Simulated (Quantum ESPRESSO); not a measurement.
# Projected density of states of magnetic Cr3Te4

Where do the states of the two spins of Cr3Te4 lie?

Calculated with Quantum ESPRESSO 7.5; PBEsol with U = 3.5 eV on Cr d (ortho-atomic projectors); plane waves with GBRV 1.5 PBEsol potentials, no spin-orbit coupling.

## (1) Starting point

It takes space group C2/m (No. 12, monoclinic). The conventional cell has a = 14.252 Å, b = 4.003 Å, c = 6.984 Å, α = 90.00°, β = 118.07°, γ = 90.00°. Nearest to Cr lie 6 Te at 2.80 to 2.83 Å. Nearest to Cr lie 6 Te at 2.72 to 2.85 Å. Nearest to Te lie 5 Cr at 2.81 to 2.85 Å. Nearest to Te lie 4 Cr at 2.72 to 2.80 Å. Farther neighbours and most contacts between anions are not listed.

The cell comes from Materials Project 2023-11-01, a database of computed structures, and need not be the stable phase.

## (2) The magnetic state

This state came out lowest in a comparison of starts that is told elsewhere.

The input, pw.in:

```
&CONTROL
  calculation = 'scf'
  prefix = 'pwscf'
  outdir = './tmp'
  pseudo_dir = './pseudo'
  disk_io = 'low'
/
&SYSTEM
  ibrav = 0
  celldm(1) = 8
  nat = 7
  ntyp = 2
  ecutwfc = 40
  ecutrho = 280
  nbnd = 53
  occupations = 'smearing'
  smearing = 'fd'
  degauss = 0.00367493
  nspin = 2
  starting_magnetization(1) = 0.2143
  starting_magnetization(2) = 0
/
&ELECTRONS
  conv_thr = 1.4d-08
  electron_maxstep = 150
  mixing_beta = 0.3
/
ATOMIC_SPECIES
Cr     51.9961 cr_pbesol_v1.5.uspp.F.UPF
Te    127.6000 te_pbesol_v1.uspp.F.UPF
CELL_PARAMETERS alat
   1.6832492465851   -0.4727373927783    0.0000000000000
   1.6832492465851    0.4727373927783    0.0000000000000
  -0.7761745805561    0.0000000000000    1.4557316848981
ATOMIC_POSITIONS crystal
Cr      0.0000000000    0.0000000000    0.0000000000
Cr      0.7406675000    0.7406675000    0.7228504200
Cr      0.2593325000    0.2593325000    0.2771495800
Te      0.6333312700    0.6333312700    0.9733652000
Te      0.3666687300    0.3666687300    0.0266348000
Te      0.8773875200    0.8773875200    0.5478417500
Te      0.1226124800    0.1226124800    0.4521582500
K_POINTS automatic
6 6 6 0 0 0
HUBBARD {ortho-atomic}
U Cr-3d 3.5000
```

Run with:

```sh
$ OMP_NUM_THREADS=1 mpirun -n 4 pw.x -nk 4 -in pw.in > pw.out
```

What it wrote:

```text
Program PWSCF v.7.5 starts

     Message from routine setup:
     using ibrav=0 with symmetry is DISCOURAGED, use correct ibrav instead

     K-points division:     npool     =       4
     Subspace diagonalization in iterative solution of the eigenvalue problem:

     bravais-lattice index     =            0
     lattice parameter (alat)  =       8.0000  a.u.
     unit-cell volume          =    1186.1775 (a.u.)^3
     number of atoms/cell      =            7
     number of atomic types    =            2
     number of electrons       =        66.00
     number of Kohn-Sham states=           53
     kinetic-energy cutoff     =      40.0000  Ry
     charge density cutoff     =     280.0000  Ry
     scf convergence threshold =      1.4E-08
     mixing beta               =       0.3000
     number of iterations used =            8  plain     mixing
     Exchange-correlation= SLA  PW   PSX  PSC
                           (   1   4  10   8   0   0   0)
     Hubbard projectors: ortho-atomic
     Hubbard parameters of DFT+U (Dudarev formulation) in eV:
     U(Cr-3d) =  3.5000

     Internal variables: lda_plus_u =T, lda_plus_u_kind = 0

     Internal variables: orbital_resolved =F, hub_pot_fix =F, apply_U = F

     celldm(1)=   8.000000  celldm(2)=   0.000000  celldm(3)=   0.000000
     celldm(4)=   0.000000  celldm(5)=   0.000000  celldm(6)=   0.000000

     crystal axes: (cart. coord. in units of alat)
               a(1) = (   1.683249  -0.472737   0.000000 )
               a(2) = (   1.683249   0.472737   0.000000 )
               a(3) = (  -0.776175   0.000000   1.455732 )

     reciprocal axes: (cart. coord. in units 2 pi/alat)
               b(1) = (  0.297045 -1.057670  0.158380 )
               b(2) = (  0.297045  1.057670  0.158380 )
               b(3) = ( -0.000000  0.000000  0.686940 )

     PseudoPot. # 1 for Cr read from file:
     cr_pbesol_v1.5.uspp.F.UPF
     Pseudo is Ultrasoft + core correction, Zval = 14.0

     PseudoPot. # 2 for Te read from file:
     te_pbesol_v1.uspp.F.UPF
     Pseudo is Ultrasoft + core correction, Zval =  6.0

     atomic species   valence    mass     pseudopotential
     Cr               14.00    51.99610     Cr( 1.00)
     Te                6.00   127.60000     Te( 1.00)

     Starting magnetic structure
     atomic species   magnetization
     Cr              0.214
     Te              0.000

      4 Sym. Ops., with inversion, found

   Cartesian axes

     site n.     atom                  positions (alat units)
         1        Cr     tau(   1) = (   0.0000000   0.0000000   0.0000000  )
         2        Cr     tau(   2) = (   1.9323979   0.0000000   1.0522763  )
         3        Cr     tau(   3) = (   0.6579260  -0.0000000   0.4034554  )
         4        Te     tau(   4) = (   1.3766074  -0.0000000   1.4169586  )
         5        Te     tau(   5) = (   1.2137165   0.0000000   0.0387731  )
         6        Te     tau(   6) = (   2.5285029   0.0000000   0.7975106  )
         7        Te     tau(   7) = (   0.0618210  -0.0000000   0.6582211  )

     number of k points=    68  Fermi-Dirac smearing, width (Ry)=  0.0037
                       cart. coord. in units 2pi/alat
        k(    1) = (   0.0000000   0.0000000   0.0000000), wk =   0.0046296
        k(    2) = (   0.0000000   0.0000000   0.1144900), wk =   0.0092593
        k(    3) = (   0.0000000   0.0000000   0.2289799), wk =   0.0092593
        k(    4) = (   0.0000000   0.0000000  -0.3434699), wk =   0.0046296
        k(    5) = (   0.0495074   0.1762783   0.0263966), wk =   0.0185185
        [... 63 further k-points ...]

     Dense  grid:    93851 G-vectors     FFT dimensions: (  75,  75,  72)

     Smooth grid:    40581 G-vectors     FFT dimensions: (  60,  60,  54)

     Check: negative core charge=   -0.000001
     Generating pointlists ...
     new r_m :   0.2654 (alat units)  2.1229 (a.u.) for type    1
     new r_m :   0.2654 (alat units)  2.1229 (a.u.) for type    2

     Initial potential from superposition of free atoms

     starting charge      62.9991, renormalised to      66.0000

     negative rho (up, down):  2.409E-03 1.551E-03

     STARTING HUBBARD OCCUPATIONS:

     =================== HUBBARD OCCUPATIONS ===================
     ------------------------ ATOM    1 ------------------------
     Tr[ns(  1)] (up, down, total) =   3.40000  0.00000  3.40000
     Atomic magnetic moment for atom   1 =   3.40000
     [... lines left out ...]
     ------------------------ ATOM    2 ------------------------
     Tr[ns(  2)] (up, down, total) =   3.40000  0.00000  3.40000
     Atomic magnetic moment for atom   2 =   3.40000
     [... lines left out ...]
     ------------------------ ATOM    3 ------------------------
     Tr[ns(  3)] (up, down, total) =   3.40000  0.00000  3.40000
     Atomic magnetic moment for atom   3 =   3.40000
     [... lines left out ...]
     Number of occupied Hubbard levels =   10.2000

     Atomic wfc used for Hubbard projectors are orthogonalized

     Starting wfcs are   46 randomized atomic wfcs +    7 random wfcs

     Self-consistent Calculation

     iteration #  1     ecut=    40.00 Ry     beta= 0.30
     Davidson diagonalization with overlap
     ethr =  1.00E-02,  avg # of iterations =  6.1

     =================== HUBBARD OCCUPATIONS ===================
     ------------------------ ATOM    1 ------------------------
     Tr[ns(  1)] (up, down, total) =   3.56753  0.22207  3.78960
     Atomic magnetic moment for atom   1 =   3.34546
     [... lines left out ...]
     ------------------------ ATOM    2 ------------------------
     Tr[ns(  2)] (up, down, total) =   3.57014  0.25106  3.82121
     Atomic magnetic moment for atom   2 =   3.31908
     [... lines left out ...]
     ------------------------ ATOM    3 ------------------------
     Tr[ns(  3)] (up, down, total) =   3.57014  0.25106  3.82121
     Atomic magnetic moment for atom   3 =   3.31908
     [... lines left out ...]
     Number of occupied Hubbard levels =   11.4320

     negative rho (up, down):  1.415E-03 3.170E-03

     total energy              =    -630.92620636 Ry
     estimated scf accuracy    <       2.26686606 Ry

     total magnetization       =     9.97 Bohr mag/cell
     absolute magnetization    =    10.76 Bohr mag/cell

     iteration #  2     ecut=    40.00 Ry     beta= 0.30
     Davidson diagonalization with overlap
     ethr =  3.43E-03,  avg # of iterations =  2.0

     negative rho (up, down):  5.486E-04 3.885E-03

     total energy              =    -631.41620703 Ry
     estimated scf accuracy    <       1.04290286 Ry

     total magnetization       =    10.49 Bohr mag/cell
     absolute magnetization    =    12.93 Bohr mag/cell

     [... further iterations left out ...]

     iteration # 15     ecut=    40.00 Ry     beta= 0.30
     Davidson diagonalization with overlap
     ethr =  9.47E-11,  avg # of iterations =  2.0

     negative rho (up, down):  0.000E+00 1.213E-02

     total energy              =    -631.59464836 Ry
     estimated scf accuracy    <       0.00000002 Ry

     total magnetization       =    10.08 Bohr mag/cell
     absolute magnetization    =    13.71 Bohr mag/cell

     iteration # 16     ecut=    40.00 Ry     beta= 0.30
     Davidson diagonalization with overlap
     ethr =  2.81E-11,  avg # of iterations =  2.0

     negative rho (up, down):  0.000E+00 1.213E-02

     Magnetic moment per site  (integrated on atomic sphere of radius R)
     atom   1 (R=0.265)  charge= 12.4576  magn=  3.7257
     atom   2 (R=0.265)  charge= 12.4671  magn=  3.6031
     atom   3 (R=0.265)  charge= 12.4671  magn=  3.6031
     atom   4 (R=0.265)  charge=  3.2379  magn= -0.2690
     atom   5 (R=0.265)  charge=  3.2379  magn= -0.2690
     atom   6 (R=0.265)  charge=  3.2403  magn= -0.3136
     atom   7 (R=0.265)  charge=  3.2403  magn= -0.3136

     End of self-consistent calculation

     =================== HUBBARD OCCUPATIONS ===================
     ------------------------ ATOM    1 ------------------------
     Tr[ns(  1)] (up, down, total) =   4.34559  0.26098  4.60657
     Atomic magnetic moment for atom   1 =   4.08461
     [... lines left out ...]
     ------------------------ ATOM    2 ------------------------
     Tr[ns(  2)] (up, down, total) =   4.24784  0.31723  4.56506
     Atomic magnetic moment for atom   2 =   3.93061
     [... lines left out ...]
     ------------------------ ATOM    3 ------------------------
     Tr[ns(  3)] (up, down, total) =   4.24784  0.31723  4.56506
     Atomic magnetic moment for atom   3 =   3.93061
     [... lines left out ...]
     Number of occupied Hubbard levels =   13.7367

     Number of k-points >= 100: set verbosity='high' to print the bands.

     the Fermi energy is     8.1572 ev

!    total energy              =    -631.59464837 Ry
     estimated scf accuracy    <       0.00000001 Ry
     smearing contrib. (-TS)   =      -0.00150014 Ry
     internal energy E=F+TS    =    -631.59314823 Ry

     The total energy is F=E-TS. E is the sum of the following terms:
     one-electron contribution =    -396.20338186 Ry
     hartree contribution      =     219.76615956 Ry
     xc contribution           =    -124.86915039 Ry
     ewald contribution        =    -330.59677602 Ry
     Hubbard energy            =       0.31000048 Ry

     total magnetization       =    10.08 Bohr mag/cell
     absolute magnetization    =    13.71 Bohr mag/cell

     convergence has been achieved in  16 iterations

=------------------------------------------------------------------------------=
   JOB DONE.
=------------------------------------------------------------------------------=
```

It took 4.6 min on 4 MPI ranks of Intel Xeon Platinum 8559C (Emerald Rapids), shared host; peak memory 1.6 GiB; 18 min of CPU time.

Spin moment in the atom's sphere by atom:

```csv
atom,spin moment in the atom's sphere (μB)
Cr1,3.73
Cr2,3.60
Cr3,3.60
Te4,-0.27
Te5,-0.27
Te6,-0.31
Te7,-0.31
```

This step gave:

```
smearing term TS       : 0.02041 eV
magnetization          : 10.08 μB
absolute magnetization : 13.71 μB
final state            : ferromagnetic
```

[end of part 1 of 2]

[Logs and program files are shortened in this print: banners, set-up blocks, solver, clock and traceback lines can be left out without a mark of their own.]

[Logs are printed without paths, hosts, clocks, repeated set-up lines and the standing remarks that a program may print on its own settings, such as how far it seeks lower states.]

[Hosts, paths, dates, database ids (printed as entryN), source tags and the programs' standing remarks are cut or masked in the printed files.]

[Where a cell is said to come from a database of computed structures, the database is the Materials Project.]
